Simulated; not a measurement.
# The (001) face of hcp Hf (6-atom slab): surface electronic structure, part 2 of 2

Wanted: the bands by layer, the work function or ionisation potential, and valence spectra of the (001) face of hcp Hf (6-atom slab). Spin–orbit coupling is left out of the bands unless a step names it.

DFT, PBEsol, plane-wave PAW, scalar-relativistic; PAW set soft_1.

So far, work function, upper face (eV): step 3 (relaxing the atoms) 4.41.

### Step 4. Bands by layer (continued)

Regions along c: top from 15.9 to 23.5 Å, middle from 10.8 to 15.9 Å.

States with weight above 0.08 nearest the zero at K of the zone, within the window kept, -7.2 to 1.3 eV (levels that the program groups as degenerate share a row):

```csv
E (eV),"weight, total","weight, top","weight, middle"
-1.75,2.00,0.35,1.30
-1.60,1.00,0.33,0.34
-1.39,1.00,0.32,0.37
-1.37,1.00,0.13,0.75
-1.14,2.00,0.97,0.05
-0.05,2.00,0.57,0.86
0.16,2.00,0.61,0.77
0.20,1.00,0.49,0.01
0.21,1.00,0.49,0.02
0.50,2.00,0.79,0.42
```

States with weight above 0.08 nearest the zero at Γ of the zone, within the window kept, -7.2 to 1.3 eV (levels that the program groups as degenerate share a row):

```csv
E (eV),"weight, total","weight, top","weight, middle"
-3.75,1.00,0.26,0.49
-0.17,1.00,0.41,0.17
-0.17,1.00,0.42,0.15
0.45,1.00,0.17,0.67
0.45,1.00,0.33,0.34
0.92,1.00,0.27,0.46
0.95,2.00,0.82,0.35
0.96,2.00,0.60,0.80
1.08,2.00,0.71,0.58
1.15,2.00,0.75,0.50
```

States with weight above 0.08 nearest the zero at M of the zone, within the window kept, -7.2 to 1.3 eV (levels that the program groups as degenerate share a row):

```csv
E (eV),"weight, total","weight, top","weight, middle"
-1.84,1.00,0.31,0.38
-1.48,1.00,0.47,0.07
-1.15,1.00,0.26,0.49
-0.98,1.00,0.29,0.43
-0.97,1.00,0.21,0.58
0.35,1.00,0.44,0.13
0.47,1.00,0.42,0.16
0.87,1.00,0.27,0.46
1.18,1.00,0.16,0.69
1.24,1.00,0.45,0.10
```

The largest force component on a free atom is 0.009 eV/Å, so the atoms are at rest for these settings too. At the Fermi level the DOS is 6.68 states/eV a cell, and on the broadened curves Hf 5d holds 86 % of the total there.

### Step 5. Z+1 stand-in on atom 1

System of this step: Hf23Ta. The cell holds 24 atoms: 1 Ta and 23 Hf. Its edges and angles: a = 6.393 Å, b = 6.393 Å, c = 26.645 Å, α = 90.0°, β = 90.0°, γ = 120.0°. It derives from Hf. Regions: L1, 4 atoms (1 Ta and 3 Hf); L2, 4 atoms (4 Hf); L3, 4 atoms (4 Hf); mid, 4 atoms (4 Hf); rest, 8 atoms (8 Hf). Vacuum lies along c.

An atom with a screened core hole acts much like the next element, so total energies with that element on different sites give core-level shifts. The cell is repeated 2×2×1 to part the stand-in from its images.

Input file input.yaml:

```yaml
crystal:
  lattice:
    - [6.3934, 0.0, 0.0]
    - [-3.1967, 5.5368468166, 0.0]
    - [0.0, 0.0, 26.6445]
  atoms:
    - { symbol: Ta, position: [0.1666666667, 0.3333333333, 0.7301522908] }
    - { symbol: Hf, position: [0.1666666667, 0.8333333333, 0.7301522908] }
    - { symbol: Hf, position: [0.6666666667, 0.3333333333, 0.7301522908] }
    - { symbol: Hf, position: [0.6666666667, 0.8333333333, 0.7301522908] }
    - { symbol: Hf, position: [0.3333333333, 0.1666666667, 0.6427690942] }
    - { symbol: Hf, position: [0.3333333333, 0.6666666667, 0.6427690942] }
    - { symbol: Hf, position: [0.8333333333, 0.1666666667, 0.6427690942] }
    - { symbol: Hf, position: [0.8333333333, 0.6666666667, 0.6427690942] }
    - { symbol: Hf, position: [0.1666666667, 0.3333333333, 0.547456323] }
    - { symbol: Hf, position: [0.1666666667, 0.8333333333, 0.547456323] }
    - { symbol: Hf, position: [0.6666666667, 0.3333333333, 0.547456323] }
    - { symbol: Hf, position: [0.6666666667, 0.8333333333, 0.547456323] }
    - { symbol: Hf, position: [0.3333333333, 0.1666666667, 0.452543677] }
    - { symbol: Hf, position: [0.3333333333, 0.6666666667, 0.452543677] }
    - { symbol: Hf, position: [0.8333333333, 0.1666666667, 0.452543677] }
    - { symbol: Hf, position: [0.8333333333, 0.6666666667, 0.452543677] }
    - { symbol: Hf, position: [0.1666666667, 0.3333333333, 0.3572309058] }
    - { symbol: Hf, position: [0.1666666667, 0.8333333333, 0.3572309058] }
    - { symbol: Hf, position: [0.6666666667, 0.3333333333, 0.3572309058] }
    - { symbol: Hf, position: [0.6666666667, 0.8333333333, 0.3572309058] }
    - { symbol: Hf, position: [0.3333333333, 0.1666666667, 0.2698477092] }
    - { symbol: Hf, position: [0.3333333333, 0.6666666667, 0.2698477092] }
    - { symbol: Hf, position: [0.8333333333, 0.1666666667, 0.2698477092] }
    - { symbol: Hf, position: [0.8333333333, 0.6666666667, 0.2698477092] }
kpoints:
  mp_grid: { grid: [6, 6, 1] }
scf:
  occupations: { method: fermi_dirac, width: 0.05 }
  n_extra_bands: 10
hamiltonian:
  xc: pbesol
  pseudopotentials: { kind: paw, paw: { folder: soft_1 }, xc_functional: pbe }
output:
  forces: true
  write_potential: true
  volumetric_format: []
efield:
  axis: 3
  dipole_correction: true
```

Started as:

```sh
dft run input.yaml --threads 4 --pin off --max-ram 14336MiB --backend cpu --events-out ev --progress --plain --runs-dir out
```

Run time: 7.7 min. Hardware: 4 threads of Intel Xeon at 2.70GHz, shared host; peak memory 6.2 GiB; 19 min of CPU time.

Numbers from this step:

* free energy: -368570.6016 eV
* energy at zero smearing: -368570.4973 eV
* smearing term TS: 0.2085 eV
* Fermi energy: 8.328 eV
* symmetry operations: 6

### Step 6. Z+1 stand-in on atom 5

System of this step: Hf23Ta. The cell holds 24 atoms: 23 Hf and 1 Ta. Its edges and angles: a = 6.393 Å, b = 6.393 Å, c = 26.645 Å, α = 90.0°, β = 90.0°, γ = 120.0°. It derives from Hf. Regions: L1, 4 atoms (4 Hf); L2, 4 atoms (1 Ta and 3 Hf); L3, 4 atoms (4 Hf); mid, 4 atoms (4 Hf); rest, 8 atoms (8 Hf). Vacuum lies along c.

The same swap on atom 5.

Edit input.yaml of step 5 so:

```diff
@@ -6,3 +6,3 @@
   atoms:
-    - { symbol: Ta, position: [0.1666666667, 0.3333333333, 0.7301522908] }
+    - { symbol: Hf, position: [0.1666666667, 0.3333333333, 0.7301522908] }
     - { symbol: Hf, position: [0.1666666667, 0.8333333333, 0.7301522908] }
@@ -10,3 +10,3 @@
     - { symbol: Hf, position: [0.6666666667, 0.8333333333, 0.7301522908] }
-    - { symbol: Hf, position: [0.3333333333, 0.1666666667, 0.6427690942] }
+    - { symbol: Ta, position: [0.3333333333, 0.1666666667, 0.6427690942] }
     - { symbol: Hf, position: [0.3333333333, 0.6666666667, 0.6427690942] }
```

It took 4.4 min on 4 threads; peak memory 6.2 GiB.

Numbers from this step:

```
free energy             : -368570.9084 eV
energy at zero smearing : -368570.8031 eV
smearing term TS        : 0.2106 eV
Fermi energy            : 8.360 eV
```

### Step 7. Z+1 stand-in on atom 9

System of this step: Hf23Ta. The cell holds 24 atoms: 23 Hf and 1 Ta. Cell: a = 6.393 Å, b = 6.393 Å, c = 26.645 Å, α = 90.0°, β = 90.0°, γ = 120.0°. It derives from Hf. Regions: L1, 4 atoms (4 Hf); L2, 4 atoms (4 Hf); L3, 4 atoms (1 Ta and 3 Hf); mid, 4 atoms (4 Hf); rest, 8 atoms (8 Hf). Vacuum lies along c.

The same swap on atom 9.

Edit input.yaml of step 6 so:

```diff
@@ -10,3 +10,3 @@
     - { symbol: Hf, position: [0.6666666667, 0.8333333333, 0.7301522908] }
-    - { symbol: Ta, position: [0.3333333333, 0.1666666667, 0.6427690942] }
+    - { symbol: Hf, position: [0.3333333333, 0.1666666667, 0.6427690942] }
     - { symbol: Hf, position: [0.3333333333, 0.6666666667, 0.6427690942] }
@@ -14,3 +14,3 @@
     - { symbol: Hf, position: [0.8333333333, 0.6666666667, 0.6427690942] }
-    - { symbol: Hf, position: [0.1666666667, 0.3333333333, 0.547456323] }
+    - { symbol: Ta, position: [0.1666666667, 0.3333333333, 0.547456323] }
     - { symbol: Hf, position: [0.1666666667, 0.8333333333, 0.547456323] }
```

Run time: 3.8 min. Hardware: 4 threads; peak memory 6.2 GiB.

Numbers from this step:

* free energy: -368570.7386 eV
* energy at zero smearing: -368570.6235 eV
* smearing term TS: 0.2302 eV
* Fermi energy: 8.346 eV

### Step 8. Z+1 stand-in on atom 13

System of this step: Hf23Ta. The cell holds 24 atoms: 23 Hf and 1 Ta. Its edges and angles: a = 6.393 Å, b = 6.393 Å, c = 26.645 Å, α = 90.0°, β = 90.0°, γ = 120.0°. It derives from Hf. Regions: L1, 4 atoms (4 Hf); L2, 4 atoms (4 Hf); L3, 4 atoms (4 Hf); mid, 4 atoms (1 Ta and 3 Hf); rest, 8 atoms (8 Hf). Vacuum lies along c.

The same swap on atom 13.

Edit input.yaml of step 7 so:

```diff
@@ -14,3 +14,3 @@
     - { symbol: Hf, position: [0.8333333333, 0.6666666667, 0.6427690942] }
-    - { symbol: Ta, position: [0.1666666667, 0.3333333333, 0.547456323] }
+    - { symbol: Hf, position: [0.1666666667, 0.3333333333, 0.547456323] }
     - { symbol: Hf, position: [0.1666666667, 0.8333333333, 0.547456323] }
@@ -18,3 +18,3 @@
     - { symbol: Hf, position: [0.6666666667, 0.8333333333, 0.547456323] }
-    - { symbol: Hf, position: [0.3333333333, 0.1666666667, 0.452543677] }
+    - { symbol: Ta, position: [0.3333333333, 0.1666666667, 0.452543677] }
     - { symbol: Hf, position: [0.3333333333, 0.6666666667, 0.452543677] }
```

The job ended after 5 min (4 threads; peak memory 6.2 GiB).

### Step 9. Shifts from the Z+1 runs

An atom with a screened core hole acts like the next element, so the difference of two such total energies is the shift between the two sites; positive is more bound. Shifts count from the last listed atom of each element.

```csv
atom,region,replaced by,shell meant,free energy (eV),shift (eV)
Hf1,layer 1,Ta,4f,-368570.602,+0.14
Hf5,layer 2,Ta,4f,-368570.908,-0.17
Hf9,layer 3,Ta,4f,-368570.739,-0.00
Hf13,middle,Ta,4f,-368570.739,+0.00
```

The stand-in's nearest image is 6.4 Å away. The method gives no absolute levels and the same shift for every shell of an atom. Sites with equal energies can be equivalent by symmetry.

### Step 10. Outcome

| Quantity | Value |
| --- | --- |
| work function | 4.41 eV |
| states held at the top | 0.20 eV at K (49 % on each face); 0.21 eV at K (49 % on each face); -1.14 eV at K (49 % on each face) |
| Hf 5d centre of the filled part above −10 eV, from the plotted curve, layer 1 | -1.45 eV |
| Hf 5d centre of the filled part above −10 eV, from the plotted curve, layer 3 | -1.72 eV |
| Hf 5d centre of the filled part above −10 eV, from the plotted curve, middle | -1.72 eV |
| Hf core shifts among the listed atoms, from the last listed one | -0.17 to +0.14 eV |

What this shows: The Fermi level of the (001) face of hcp Hf (6-atom slab) lies 4.41 eV below the vacuum. 3 levels of weight over 0.3 between −3.0 and 1.3 eV at the labelled points keep to the outer layers (over 36 % in the top region, under 6 % in the middle), as surface states do (in so thin a slab a quantum-well level with a node in the middle can look the same); of these the nearest to the zero is at 0.20 eV (K), an empty state that only inverse or two-photon photoemission would see. Core shifts by the Z+1 route: Hf -0.17 to +0.14 eV. Among the sites run, the most bound Hf 4f level is that of Hf1 (layer 1), bonded to 9 Hf; the least bound, 0.31 eV shallower, that of Hf5 (layer 2), bonded to 12 Hf. At 21.2 eV the valence spectrum has its highest listed peaks within 10.2 eV at 1.1 eV (Hf 5d) and 2.4 eV (Hf 5d). At 1486.7 eV the valence spectrum has its highest listed peak within 13 eV at 11.8 eV (Hf 4f). The shell named is the one with most of the intensity, cross sections included, not always the one with most states there. Semilocal functionals put filled localised shells such as Hf 4f too near the top of the filled states. The window's lower edge cuts through the Hf 5p line, so its counts, centres and shares of the area are artefacts of the cut. Small or evenly spaced maxima in the DOS and spectra can be ripples of the k-mesh or the slab's few quantum-well levels. Spin–orbit coupling is left out, which matters for the heavy atoms here. The slab's own atoms span 12.3 Å, so bulk bands appear as a few quantum-well levels, and states of the two faces can mix. The program warns of density or levels in the vacuum in some of these runs, so vacuum levels and energy differences can be a little off.

[Logs are printed without paths, hosts, clocks, repeated set-up lines and the standing remarks that a program may print on its own settings, such as how far it seeks lower states.]

[Hosts, paths, dates, database ids (printed as entryN), source tags and the programs' standing remarks are cut or masked in the printed files.]

[Maps of the electrostatic potential energy from the program leave out the sawtooth potential of an applied field or a dipole correction, so their vacuum need not be flat; work functions include it.]
